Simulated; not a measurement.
# BaMgMnO3: which magnetic order is lowest, part 2 of 2

Does BaMgMnO3 prefer parallel or opposed moments?

Plane-wave spin-polarised DFT; first run at LDA with U = 5.2 eV on Mn d; each input names its own settings.

So far, largest site moment (μB): step 2 (order 1, typed as ferro +) 4.04; step 3 (order 2, typed as antiferro q=(1/2,1/2,1/2) +−) 4.02; step 4 (start 3: antiferro q=(0,1/2,1/2) +−) 4.03.

In doubt: couplings from runs with rigid moments are approximate, which bears on exchange couplings and what follows from them.

## (5) Run 4 (antiferro q=(0,0,1/2) +−)

Level of this step: LDA with U = 5.2 eV on Mn d; plane-wave spin-polarised DFT, collinear, default PAW files, self-consistent single point.

The density is converged from the given moments; the state reached depends on that start.

To compare like with like, the orbital state of the lowest run so far is carried over.

This order needs a doubled cell of 12 atoms.

This run holds the same structure in another cell (b 8.547 → 4.274 Å, c 6.041 → 11.689 Å, α 66.5 → 108.6°).

input.yaml reads:

```yaml
crystal:
  lattice:
    - [3.7035842268, 0.0, 0.0]
    - [-0.0318933552, 4.2734739909, 0.0]
    - [-3.071595252, -3.749947692, 10.6367504042]
  atoms:
    - { symbol: Ba, position: [0.63828392, 0.62964222, 0.23662683] }
    - { symbol: Ba, position: [0.63828392, 0.62964222, 0.73662683] }
    - { symbol: Mg, position: [0.31433538, 0.31461145, 0.42214369] }
    - { symbol: Mg, position: [0.31433538, 0.31461145, 0.92214369] }
    - { symbol: Mn, position: [0.93146513, 0.93618644, 0.04277621], spin: 4.5 }
    - { symbol: Mn, position: [0.93146513, 0.93618644, 0.54277621], spin: -4.5 }
    - { symbol: O, position: [0.14219443, 0.13432995, 0.23512665] }
    - { symbol: O, position: [0.14219443, 0.13432995, 0.73512665] }
    - { symbol: O, position: [0.33701527, 0.8323581, 0.439282785] }
    - { symbol: O, position: [0.33701527, 0.8323581, 0.939282785] }
    - { symbol: O, position: [0.88670587, 0.40287185, 0.00737733] }
    - { symbol: O, position: [0.88670587, 0.40287185, 0.50737733] }
magnetization:
  spin_polarized: true
kpoints:
  mp_grid: { grid: [10, 8, 3] }
hamiltonian:
  xc: lda
  hubbard:
    occupation_matrices:
      a2_more:
        matrix:
          - [0.9868, 0.0016, 0.001, 0.001, -0.0001]
          - [0.0016, 0.9879, -0.0005, -0.0016, 0.0001]
          - [0.001, -0.0005, 0.9952, -0.0003, -0.0004]
          - [0.001, -0.0016, -0.0003, 0.9933, 0.0]
          - [-0.0001, 0.0001, -0.0004, 0.0, 0.997]
      a2_less:
        matrix:
          - [0.0847, -0.0035, -0.0036, 0.0204, 0.0006]
          - [-0.0035, 0.0723, 0.0003, 0.0007, -0.0021]
          - [-0.0036, 0.0003, 0.0493, -0.0015, -0.0013]
          - [0.0204, 0.0007, -0.0015, 0.102, 0.0005]
          - [0.0006, -0.0021, -0.0013, 0.0005, 0.034]
    sites:
      - { site: 4, l: d, u_eff: 5.2, starting_ns: [{ spin: up, occupation_matrix: a2_more }, { spin: down, occupation_matrix: a2_less }] }
      - { site: 5, l: d, u_eff: 5.2, starting_ns: [{ spin: up, occupation_matrix: a2_less }, { spin: down, occupation_matrix: a2_more }] }
    projectors: ortho-atomic
scf:
  occupations: { method: fermi_dirac, width: 0.1 }
  lower_state_search: "off"
checkpoint:
  write: ground.run
  compress: false
  write_wavefunctions: false
  write_every: 100000
```

Started as:

```bash
$ dft run input.yaml --threads 4 --pin off --max-ram 8192MiB --backend cpu --events-out ev --progress --plain --runs-dir out
```

Numbers of over 12 decimals in the logs are rounded to 6 here.

What it wrote:

```text
[...]
Crystal: 12 atoms, lattice volume = 168.350 Å³
Basis set: ecut = 420 eV, 3299 PW (Γ)
Bands: 70, of which v1, the nominal top of the filled ones, is band 53 counted from 1 (52 counted from 0)
Symmetry: 1 space group operations
[...]
k-points: 122 of 240 (time reversal used)
[...]
Starting moments: Σ|m| = 9 μB on 2 of 12 sites
[...]
Free energy (F): -26384.842103 eV
[...]
Internal energy: -26384.842002 eV  (E = F + TS)
E sigma→0 (E₀):  -26384.842052 eV
Entropy (-TS):   -0.000101 eV (-0.008 meV/atom)
Fermi energy:    10.906005 eV
[...]
--- Specified on-site occupations, and those of the state reported ---
  electrons in the specified blocks: 10.6050 specified, 10.5809 found
[...]
Occupation matrices written to <dir>
[key lines of the parts left out:]
SCF converged after 14 iterations
Magnetization: 0.0000 μB (53.0000 up, 53.0000 down)
```

Elapsed: 66 s, on 4 threads of Arm Neoverse V2, shared host; peak memory 2.1 GiB; 4.4 min of CPU time.

The run ends antiferromagnetic, with moments up to 4.04 μB, 0.195 meV an atom below the first run in free energy.

## (6) Start 5: ferro +

The same order again, its shells started from the orbital state of the lowest run.

input.yaml reads:

```yaml
crystal:
  lattice:
    - [3.7035842268, 0.0, 0.0]
    - [-0.0318933552, 4.2734739909, 0.0]
    - [-1.535797626, -1.874973846, 5.3183752021]
  atoms:
    - { symbol: Ba, position: [0.63828392, 0.62964222, 0.47325366] }
    - { symbol: Mg, position: [0.31433538, 0.31461145, 0.84428738] }
    - { symbol: Mn, position: [0.93146513, 0.93618644, 0.08555242], spin: 4.5 }
    - { symbol: O, position: [0.14219443, 0.13432995, 0.4702533] }
    - { symbol: O, position: [0.33701527, 0.8323581, 0.87856557] }
    - { symbol: O, position: [0.88670587, 0.40287185, 0.01475466] }
magnetization:
  spin_polarized: true
kpoints:
  mp_grid: { grid: [10, 8, 6] }
hamiltonian:
  xc: lda
  hubbard:
    occupation_matrices:
      a2_more:
        matrix:
          - [0.9868, 0.0016, 0.001, 0.001, -0.0001]
          - [0.0016, 0.9879, -0.0005, -0.0016, 0.0001]
          - [0.001, -0.0005, 0.9952, -0.0003, -0.0004]
          - [0.001, -0.0016, -0.0003, 0.9933, 0.0]
          - [-0.0001, 0.0001, -0.0004, 0.0, 0.997]
      a2_less:
        matrix:
          - [0.0847, -0.0035, -0.0036, 0.0204, 0.0006]
          - [-0.0035, 0.0723, 0.0003, 0.0007, -0.0021]
          - [-0.0036, 0.0003, 0.0493, -0.0015, -0.0013]
          - [0.0204, 0.0007, -0.0015, 0.102, 0.0005]
          - [0.0006, -0.0021, -0.0013, 0.0005, 0.034]
    sites:
      - { site: 2, l: d, u_eff: 5.2, starting_ns: [{ spin: up, occupation_matrix: a2_more }, { spin: down, occupation_matrix: a2_less }] }
    projectors: ortho-atomic
scf:
  occupations: { method: fermi_dirac, width: 0.1 }
  lower_state_search: "off"
checkpoint:
  write: ground.run
  compress: false
  write_wavefunctions: false
  write_every: 100000
```

What it wrote:

```text
[...]
Crystal: 6 atoms, lattice volume = 84.175 Å³
Basis set: ecut = 420 eV, 1643 PW (Γ)
Bands: 35, of which v1, the nominal top of the filled ones, is band 27 counted from 1 (26 counted from 0)
Symmetry: 1 space group operations
[...]
k-points: 244 of 480 (time reversal used)
[...]
Starting moments: Σ|m| = 4.5 μB on 1 of 6 sites
[...]
Free energy (F): -13192.419882 eV
[...]
Internal energy: -13192.419814 eV  (E = F + TS)
E sigma→0 (E₀):  -13192.419848 eV
Entropy (-TS):   -0.000068 eV (-0.011 meV/atom)
Fermi energy:    10.868877 eV
[...]
--- Specified on-site occupations, and those of the state reported ---
  electrons in the specified blocks: 5.3025 specified, 5.2901 found
[...]
Occupation matrices written to <dir>
[key lines of the parts left out:]
SCF converged after 14 iterations
Magnetization: 5.0000 μB (29.0000 up, 24.0000 down)
```

Run time: 51 s. Hardware: 4 threads; peak memory 1.3 GiB; 3.3 min of CPU time.

The run ends ferromagnetic, with moments up to 4.04 μB.

It ends on the same state as the earlier run of this order.

## (7) The states side by side

Lowest of the starts tried; no proof of the ground state. Ranking, by row:

```csv
typed order,final state,order kept,energy over the lowest (meV an atom),energy (meV a magnetic atom),largest moment (μB),net moment (μB a cell),atoms
"antiferro q=(1/2,1/2,1/2) +-",antiferromagnetic,yes,0,0,4.02,0,12
"antiferro q=(0,1/2,1/2) +-",antiferromagnetic,yes,3.178,19.07,4.029,0,12
"antiferro q=(0,0,1/2) +-",antiferromagnetic,yes,5.412,32.47,4.04,0,12
ferro +,ferromagnetic,yes,5.606,33.64,4.04,5,6
```

## (8) Check by the couplings

Couplings from a run on the lowest state (rigid moments), for some of the shells:

```csv
pair,distance (Å),mean J (meV),range within the shell (meV)
Mn–Mn,3.70,-5.67,0
Mn–Mn,4.27,-4.09,0
Mn–Mn,5.63,-0.170,0
Mn–Mn,5.68,-0.165,0
Mn–Mn,5.84,-0.0804,0
Mn–Mn,6.04,-0.118,0.034
Mn–Mn,6.21,-0.122,0
Mn–Mn,7.41,-0.0169,0
```

With E = −Σ J e·e over ordered pairs, summed pair by pair out to 11.91 Å, the orders cost (meV a magnetic atom):

```csv
typed order,self-consistent,from the couplings
"antiferro q=(1/2,1/2,1/2) +-",0.0,0.0
"antiferro q=(0,1/2,1/2) +-",19.1,21.4
"antiferro q=(0,0,1/2) +-",32.5,37.9
ferro +,33.6,40.0
```

## (9) Summary of results

| Property | Result |
| --- | --- |
| lowest state found | antiferromagnetic (typed antiferro q=(1/2,1/2,1/2) +−) |
| largest site moment in that state | 4.02 μB |
| net moment a cell in that state | 0 μB |
| next state | antiferromagnetic, 19.1 meV a magnetic atom higher |

What this shows: Of the runs that finished, the antiferromagnetic state from the start «antiferro q=(1/2,1/2,1/2) +−» lies lowest, with moments up to 4.02 μB, 19 meV a magnetic atom below the next, another antiferromagnetic state. The moments on Mn change by no more than 1 % between the orders, so they keep their size. A coupling run on the lowest state with moments reads a negative rotation (-0.34 meV a cell at q = (0.00, 0.00, 0.43) of its cell, a point of a coarse mesh), so another order, collinear or not, may lie lower; for orders in the ranking the self-consistent energies outweigh this reading. The couplings rank the orders as the self-consistent runs do; the largest miss is 6.37 meV, on an order at 33.6 meV.

Caveats: The k meshes of the cells are not all equivalent, which blurs small differences. Only the starts of this study were tried; further patterns, canted and longer-period orders are not in the ranking. The cell is a computed entry of a database, at its computed volume; whether it is the phase that this substance takes at low temperature was not checked, so the results belong to this structure alone. The program's own search for lower states was off in the run that this rests on.

[Logs and program files are shortened in this print: banners, set-up blocks, solver, clock and traceback lines can be left out without a mark of their own.]

[Logs are printed without paths, hosts, clocks, repeated set-up lines and the standing remarks that a program may print on its own settings, such as how far it seeks lower states.]

[Hosts, paths, dates, database ids (printed as entryN), source tags and the programs' standing remarks are cut or masked in the printed files.]

[Where a cell is said to come from a database of computed structures, the database is the Materials Project.]
